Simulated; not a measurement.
# Band gap of GaGeTe (layers cut from the bulk crystal) from density functionals to GW

Which level of theory is worth its cost for the gap of GaGeTe (layers cut from the bulk crystal)?

Method: density functionals, hybrids and G0W0, plane waves, PAW.

## Step 1: The starting structure

The cell holds 6 atoms: 2 Te, 2 Ga and 2 Ge. Cell: a = 4.072 Å, b = 4.072 Å, c = 39.700 Å, α = 90.0°, β = 90.0°, γ = 120.0°. It derives from GaGeTe. Vacuum lies along c.

The structure was relaxed with PBE-D3(BJ). The runs that relaxed it are not among those shown. Spin-orbit coupling is left out unless a step names it. The Coulomb interaction is cut off across the vacuum.

## Step 2: PBE on the 6×6×1 mesh

The cheap functional maps the bands first; the places of the edges decide which points the dearer methods must see.

This step: DFT, PBE, plane waves, PAW; PAW set soft_1.

input.yaml

```yaml
crystal:
  lattice:
    - [4.0721207881, 0.0, 0.0]
    - [-2.0360603941, 3.5265600498, 0.0]
    - [0.0, 0.0, 39.7]
  atoms:
    - { symbol: Te, position: [0.8863649167, 0.7727298333, 0.396238935] }
    - { symbol: Ga, position: [0.21969825, 0.4393965, 0.4283536047] }
    - { symbol: Ge, position: [0.21969825, 0.4393965, 0.4898808998] }
    - { symbol: Ge, position: [0.5530315833, 0.1060631667, 0.5101191002] }
    - { symbol: Ga, position: [0.5530315833, 0.1060631667, 0.5716463953] }
    - { symbol: Te, position: [0.8863649167, 0.7727298333, 0.603761065] }
  periodic: [true, true, false]
kpoints:
  mp_grid: { grid: [6, 6, 1] }
  band_path:
    path:
      - [0, 0, 0]
      - [0.5, 0, 0]
      - [0.3333333333333, 0.3333333333333, 0]
      - [0, 0, 0]
    npoints: 10
hamiltonian:
  xc: pbe
  pseudopotentials: { kind: paw, paw: { folder: soft_1 } }
scf:
  occupations: { method: fermi_dirac, width: 0.02 }
  n_extra_bands: 6
output:
  eigenvalues: true
  write_density: true
  write_potential: true
  elf: true
  volumetric_format: npy
```

Command:

```bash
$ dft run input.yaml --threads 4 --pin off --max-ram 17510MiB --backend cpu --events-out ev --progress --plain --runs-dir out
```

Numbers of over 12 decimals in the logs are rounded to 6 here.

Output:

```text
scf.n_extra_bands = 6 over 43 filled bands (N_el = 86.0): the run solves 49 bands
Engine: dft, aarch64-unknown-linux-gnu
Pseudopotentials: kind: paw
Pseudopotential: Te, paw, valence charge 16, recommended cutoff 420 eV (normal), soft_1/Te.paw
Pseudopotential: Ga, paw, valence charge 13, recommended cutoff 420 eV (normal), soft_1/Ga.paw
Pseudopotential: Ge, paw, valence charge 14, recommended cutoff 420 eV (normal), soft_1/Ge.paw
Functional definition: PBE
  parameter kappa = 0.804
  parameter beta = 0.066725
  exchange = pbe_x(kappa = kappa, mu = beta*pi^2/3)
  correlation = pbe_c(beta = beta)
Crystal: 6 atoms, lattice volume = 570.115 Å³
Basis set: ecut = 420 eV, 11125 PW (Γ)
Bands: 49, of which v1, the nominal top of the filled ones, is band 43 counted from 1 (42 counted from 0)
Symmetry: 12 space group operations
Space group: P-3m1 (ITA 164), of the structure as read, at distance tolerance 8.3e-5 Å
k-points: 7 of 36
Non-local potential: Te, projectors of the file, l = 0: 2, l = 1: 2, l = 2: 2, l = 3: 1
Non-local potential: Ga, projectors of the file, l = 0: 2, l = 1: 2, l = 2: 3, l = 3: 1
Non-local potential: Ge, projectors of the file, l = 0: 2, l = 1: 2, l = 2: 3, l = 3: 1
PAW form: soft (Blöchl's): semilocal exchange-correlation on the pseudo side does not see the compensation charge
PAW one-centre angular grid: Te, 590 points (default); XC on 64 Gauss nodes
PAW one-centre angular grid: Ga, 590 points (default); XC on 64 Gauss nodes
PAW one-centre angular grid: Ge, 590 points (default); XC on 64 Gauss nodes
Initial density: superposition of atomic densities (neutral atoms: chi_scale 0, normalization atom)
Initial wavefunctions: pseudopotential atomic-orbital guess
Functional: x = pbe(κ = 0.804, μ = 0.219515), c = pbe(β = 0.066725)
iter 1 solved again at ethr=2.01e-3 eV; its pass at ethr=3.10e-3 eV (dr2=1.73e0 eV) is discarded
SCF iter   1: F=—  HF=-30117.757928 eV  |F-HF|=—  |Δ(HF+E_count)|=         —  Δρ=1.60e-2  dr2=1.73e0  ethr=2.01e-3  ⟨swp⟩=1.0  Hψ=2144  notcnv=0
preconditioner: auto → Resta (q_TF=auto, 1.991 Å⁻¹)  ε∞=1.8  [insulator: Δε(μ)=0.521 eV  Ē_g=11.828 eV  σ=0.020 eV  W_gap=1.00  n_scr=90 (ndim 8)  ℏωp=10.5 eV  f_vac=0.693  D(μ)=0.00/eV (n_scr^D=0)  ε∞_Penn≈1.8  vacuum switching on, ρ_ref=1.0e-2 e/Å³]
SCF iter   2: F=—  HF=-30117.616864 eV  |F-HF|=—  |Δ(HF+E_count)|=   1.41e-1  Δρ=9.12e-3  dr2=7.36e-1  ethr=2.01e-3  ⟨swp⟩=4.4  Hψ=815  notcnv=0  defer=5
SCF iter   3: F=—  HF=-30117.627903 eV  |F-HF|=—  |Δ(HF+E_count)|=   1.10e-2  Δρ=5.19e-3  dr2=6.74e-1  ethr=8.56e-4  ⟨swp⟩=4.0  Hψ=600  notcnv=0  defer=11
SCF iter   4: F=—  HF=-30117.551734 eV  |F-HF|=—  |Δ(HF+E_count)|=   7.62e-2  Δρ=1.01e-3  dr2=1.10e-2  ethr=7.84e-4  ⟨swp⟩=3.3  Hψ=493  notcnv=0  defer=10
SCF iter   5: F=—  HF=-30117.551076 eV  |F-HF|=—  |Δ(HF+E_count)|=   6.58e-4  Δρ=4.77e-4  dr2=9.74e-4  ethr=1.28e-5  ⟨swp⟩=3.7  Hψ=816  notcnv=0  defer=11
SCF iter   6: F=—  HF=-30117.551760 eV  |F-HF|=—  |Δ(HF+E_count)|=   6.84e-4  Δρ=1.21e-4  dr2=9.36e-5  ethr=1.13e-6  ⟨swp⟩=3.3  Hψ=712  notcnv=0  defer=11
SCF iter   7: F=—  HF=-30117.551834 eV  |F-HF|=—  |Δ(HF+E_count)|=   7.43e-5  Δρ=4.64e-5  dr2=1.18e-5  ethr=1.09e-7  ⟨swp⟩=2.7  Hψ=650  notcnv=0  defer=11
SCF iter   8: F=—  HF=-30117.551852 eV  |F-HF|=—  |Δ(HF+E_count)|=   1.78e-5  Δρ=1.48e-5  dr2=1.31e-6  ethr=1.37e-8  ⟨swp⟩=2.9  Hψ=620  notcnv=0  defer=11
SCF iter   9: F=—  HF=-30117.551854 eV  |F-HF|=—  |Δ(HF+E_count)|=   2.12e-6  Δρ=4.16e-6  dr2=1.08e-7  ethr=1.52e-9  ⟨swp⟩=2.7  Hψ=629  notcnv=0  defer=11
SCF iter  10: F=-30117.551854 eV  HF=-30117.551854 eV  |F-HF|=2.51e-10  |Δ(HF+E_count)|=   2.22e-8  Δρ=1.50e-6  dr2=8.44e-9  ethr=1.16e-10  ⟨swp⟩=14.3  Hψ=1321  notcnv=0
SCF 1 converged in 10 iterations: F = -30117.551854 eV  dr2 = 8.44e-9
[...]
NSCF: frozen V_eff on 31 k-points
WARN: The output density's exchange-correlation potential varies sharply where the density is thin. Do not read a vacuum level from v_tot or v_xc, or from such a field of the output density. On a cell that repeats whose density bears no net charge and no dipole along the vacuum's axis use v_es (v_loc + v_h of the components); under efield.dipole_correction with no amplitude use v_es + v_field, which holds any externa [...]
SCF converged after 10 iterations
Free energy (F): -30117.551854 eV
Harris-Foulkes:  -30117.551854 eV  (|F-HF|=2.51e-10)
Internal energy: -30117.551854 eV  (E = F + TS)
E sigma→0 (E₀):  -30117.551854 eV
Fermi energy:    -4.565513 eV
--- Per-component energies (eV) ---
  E_band       = -2054.704977
  E_kinetic    = 751.903707
  E_local      = -312379.974245  (includes V_loc(G=0)·N_el)
  E_nonlocal   = 379.887074
  E_hartree    = 155911.899260
  E_xc         = -513.269095
  E_vxc        = -443.684937  (∫ρ·V_xc dr)
  E_paw        = -17350.841253  (= ΣΔE_a)
  E_vpaw       = -2186.642260  (= ΣTr[D̂ρ^β])
  E_aug_tail   = -0.000189  (compensation charges beyond the density's cutoff)
  E_ewald      = 143082.842888
  E_smearing   = -0.000000  (= −TS)
  E_closure    = -0.000000  (closes the sum)
  Σ components = -30117.551854   (vs F -30117.551854, Δ=0.00e0)
--- Band table (eV; the first three rows and the last of 7) ---
  k-point 0: bands = [... 39 lower, -5.5442, -5.0672, -5.0672, -5.0619, -4.0901, -3.4630, -2.8406, -1.7535, ... 2 higher]
  k-point 1: bands = [... 39 lower, -6.1401, -5.9665, -5.4680, -5.1204, -3.0249, -2.6040, -2.2521, -1.6847, ... 2 higher]
  k-point 2: bands = [... 39 lower, -6.7222, -6.5999, -6.0894, -5.7698, -3.5756, -3.0832, -2.6437, -2.2405, ... 2 higher]
  k-point 6: bands = [... 39 lower, -6.9808, -6.9808, -6.8847, -6.5761, -2.8604, -2.8604, -1.6132, -1.2478, ... 2 higher]
```

Wall time 10 s (4 threads of Arm Neoverse V1, shared host); peak memory 1.2 GiB.

Reading the cycles: dr2 is the Hartree energy of the density residual (eV), the measure of convergence; HF is the Harris–Foulkes estimate of the energy, which meets the free energy F at convergence.

This step gave:

```
filled bands                    : 43
gap                             : 0.9083 eV
valence top at                  : k = (0.100, 0.000, 0.000)
conduction bottom at            : Γ
least direct gap                : 0.9718 eV
cell height                     : 39.7 Å
thickness between outer atoms   : 8.239 Å
ionisation potential (top face) : 4.998 eV
electron affinity (top face)    : 4.090 eV
```

The gap is indirect, with the least direct gap 0.06 eV higher.

## Step 3: PBE+SOC on the 6×6×1 mesh

Spin-orbit coupling can split or shift the edges; a non-collinear run measures by how much.

This step: DFT, PBE with spin-orbit coupling, plane waves, PAW; PAW set soft_1.

Changes to input.yaml since step 2:

```diff
@@ -24,6 +24,9 @@
   xc: pbe
-  pseudopotentials: { kind: paw, paw: { folder: soft_1 } }
+  pseudopotentials: { kind: paw_fr, paw: { folder: soft_1 } }
 scf:
   occupations: { method: fermi_dirac, width: 0.02 }
-  n_extra_bands: 6
+  n_extra_bands: 12
+magnetization:
+  noncollinear: true
+  spin_orbit: true
 output:
```

Output:

```text
[...]
non-collinear run that drives no moment, with spin-orbit: no starting moment large enough to seed its density (crystal.atoms[].spin), no starting occupations that ask for one, no magnetisation constraint and no magnetic field, so the semilocal B_xc is pinned to zero
Crystal: 6 atoms, lattice volume = 570.115 Å³
Basis set: ecut = 420 eV, 11125 PW (Γ)
Bands: 98, of which v1, the nominal top of the filled ones, is band 86 counted from 1 (85 counted from 0)
Symmetry: 12 space group operations + 12 with time reversal
[...]
k-points: 7 of 36
Projection manifold: j_resolved (fully-relativistic pseudo-atomic orbitals)
[...]
SCF iter   1: F=—  HF=-30123.533300 eV  |F-HF|=—  |Δ(HF+E_count)|=         —  Δρ=1.59e-2  dr2=1.73e0  dr2_m=0.00e0 (ungated)  ethr=1.99e-3  |M|=0.00e0 ∫|m|=0.00e0 μB  |m|>n=0.0e0 m-floor=0.0e0 τ_xc=0.0e0  β_m=0.30  ⟨swp⟩=1.3  Hψ=2432  notcnv=0
[...]
site 2: m = (+0.0000, +0.0000, +0.0000) μB, |m| = 0.0000 μB  (R = 1.01 Å)
  site 3: m = (+0.0000, +0.0000, +0.0000) μB, |m| = 0.0000 μB  (R = 1.01 Å)
  site 4: m = (+0.0000, +0.0000, +0.0000) μB, |m| = 0.0000 μB  (R = 1.01 Å)
  site 5: m = (+0.0000, +0.0000, +0.0000) μB, |m| = 0.0000 μB  (R = 1.10 Å)
Free energy (F): -30123.329953 eV
[...]
Internal energy: -30123.329953 eV  (E = F + TS)
E sigma→0 (E₀):  -30123.329953 eV
Fermi energy:    -4.482647 eV
[...]
--- Band table (eV; the first three rows and the last of 7) ---
  k-point 0: bands = [... 82 lower, -4.9033, -4.9033, -4.9003, -4.9003, -4.0774, -4.0774, -3.4450, -3.4450, ... 8 higher]
  k-point 1: bands = [... 82 lower, -5.4802, -5.4802, -5.0623, -5.0623, -3.0194, -3.0194, -2.6027, -2.6027, ... 8 higher]
  k-point 2: bands = [... 82 lower, -6.1145, -6.1145, -5.7009, -5.7009, -3.5721, -3.5721, -3.0737, -3.0737, ... 8 higher]
  k-point 6: bands = [... 82 lower, -6.8583, -6.8583, -6.5418, -6.5418, -2.9250, -2.9250, -2.7927, -2.7927, ... 8 higher]
  ° read free of the cell's end (the report's vacuum.weakly_bound_levels)
[key lines of the parts left out:]
SCF converged after 9 iterations
Magnetization: |M| = 0.0000 μB,  M = (+0.0000, +0.0000, +0.0000) μB
```

The job ended after 2.8 min (4 threads; peak memory 3.9 GiB; 11 min of CPU time).

This step gave:

* filled bands: 86
* gap: 0.8095 eV
* valence top at: k = (0.050, 0.000, 0.000)
* conduction bottom at: Γ
* least direct gap: 0.8229 eV
* cell height: 39.7 Å
* thickness between outer atoms: 8.239 Å
* ionisation potential (top face): 4.887 eV
* electron affinity (top face): 4.077 eV

The gap stands −0.10 eV against PBE.

## Step 4: r2SCAN on the 6×6×1 mesh

r2SCAN sits between gradient functionals and hybrids in what it does to gaps, at little more than semilocal cost.

This step: DFT, r2SCAN, plane waves, PAW; PAW set soft_1.

input.yaml, the sections that differ from step 3:

```yaml
kpoints:
  mp_grid: { grid: [6, 6, 1] }
  band_path:
    path:
      - [0.0, 0.0, 0.0]
      - [0.5, 0.0, 0.0]
      - [0.3333333333, 0.3333333333, 0.0]
      - [0.1, 0.0, 0.0]
    npoints: 1
hamiltonian:
  xc: r2scan
  pseudopotentials: { kind: paw, paw: { folder: soft_1 } }
scf:
  occupations: { method: fixed }
  n_extra_bands: 6
# crystal, output: as in step 3
# magnetization: removed
```

Output:

```text
[...]
Crystal: 6 atoms, lattice volume = 570.115 Å³
Basis set: ecut = 500 eV, 14563 PW (Γ), exchange–correlation on 120×120×1200 points (64 copies of the dense FFT grid, shifted against one another)
Bands: 49, of which v1, the nominal top of the filled ones, is band 43 counted from 1 (42 counted from 0)
Symmetry: 12 space group operations
[...]
k-points: 7 of 36
[...]
k-point 1: bands = [... 39 lower, -6.4316, -6.2563, -5.7234, -5.3433, -2.9292, -2.5433, -2.1510, -1.5139 (-1.5139°), ... 2 higher]
  k-point 2: bands = [... 39 lower, -7.0175, -6.9158, -6.3752, -6.0256, -3.5075, -3.0411, -2.5561, -2.1528, ... 2 higher]
  k-point 6: bands = [... 39 lower, -7.2891, -7.2891, -7.2019, -6.8908, -2.8026, -2.8026, -1.5366, -1.1382, ... 2 higher]
  ° read free of the cell's end (the report's vacuum.weakly_bound_levels)
[key lines of the parts left out:]
SCF converged after 10 iterations
Free energy (F): -30177.882033 eV
Fermi energy:    -5.244908 eV
```

The job ended after 18 s (4 threads; peak memory 2.2 GiB).

This step gave:

```yaml
gap: 1.212 eV
valence_top_at: k = (0.100, 0.000, 0.000)
conduction_bottom_at: Γ
least_direct_gap: 1.247 eV
ionisation_potential_top_face: 5.209 eV
electron_affinity_top_face: 3.998 eV
```

The gap stands +0.30 eV against PBE.

## Step 5: HSE06 on the 3×3×1 mesh

The screened hybrid is the usual rung above semilocal functionals: a quarter of exact exchange, cut off beyond a few ångström.

This step: DFT, HSE06, plane waves, PAW; PAW set soft_1.

Changes to input.yaml since step 4:

```diff
@@ -14,3 +14,3 @@
 kpoints:
-  mp_grid: { grid: [6, 6, 1] }
+  mp_grid: { grid: [3, 3, 1] }
   band_path:
@@ -23,3 +23,3 @@
 hamiltonian:
-  xc: r2scan
+  xc: hse06
   pseudopotentials: { kind: paw, paw: { folder: soft_1 } }
@@ -28,7 +28,4 @@
   n_extra_bands: 6
+  convergence: { dr2_threshold: 1.0e-10 }
 output:
   eigenvalues: true
-  write_density: true
-  write_potential: true
-  elf: true
-  volumetric_format: npy
```

Output:

```text
[...]
davidson cushion auto → on  (no smearing: the cushion is to keep the highest requested band from converging to the state above it; pin scf.eigensolver.cushion to override)
Crystal: 6 atoms, lattice volume = 570.115 Å³
Basis set: ecut = 420 eV, 11125 PW (Γ)
Bands: 49, of which v1, the nominal top of the filled ones, is band 43 counted from 1 (42 counted from 0)
Symmetry: 12 space group operations
[...]
k-points: 3 of 9
[...]
Internal energy: -30128.558283 eV  (E = F + TS)
E sigma→0 (E₀):  -30128.558283 eV
Fermi energy:    -5.392069 eV
[...]
--- Band table (eV) ---
  k-point 0: bands = [... 39 lower, -6.0451, -5.5110, -5.5110, -5.3921, -3.7205, -3.0739, -2.4569, -1.4284, ... 2 higher]
  k-point 1: bands = [... 39 lower, -7.2623, -7.1833, -6.6111, -6.2081, -3.2918, -2.8244, -2.3582, -1.9579, ... 2 higher]
  k-point 2: bands = [... 39 lower, -7.5423, -7.5423, -7.4804, -7.1427, -2.5944, -2.5944, -1.3648, -0.8771, ... 2 higher]
  the weakly bound empty levels are not read free of the cell's end (exact_exchange)
[key lines of the parts left out:]
Free energy (F): -30128.558283 eV
```

Wall time 2.2 min (4 threads); peak memory 4.9 GiB; 8 min of CPU time.

Numbers from this step:

```
gap                             : 1.641 eV
valence top at                  : k = (0.100, 0.000, 0.000)
conduction bottom at            : Γ
least direct gap                : 1.672 eV
ionisation potential (top face) : 5.361 eV
electron affinity (top face)    : 3.720 eV
```

The gap stands +0.73 eV against PBE.

(Continued in part 2 of 2.)

[Paths, hosts, dates, memory and timing lines, banners, echoed tables and standing remarks are left out of the program output.]

[Logs are printed without paths, hosts, clocks, repeated set-up lines and the standing remarks that a program may print on its own settings, such as how far it seeks lower states.]

[Runs of the session that timed out or met a known fault of the program may be left out.]

[Cells called generated may have been cut or substituted from an entry of the Crystallography Open Database or the Materials Project.]

[Hosts, paths, dates, database ids (printed as entryN), source tags and the programs' standing remarks are cut or masked in the printed files.]
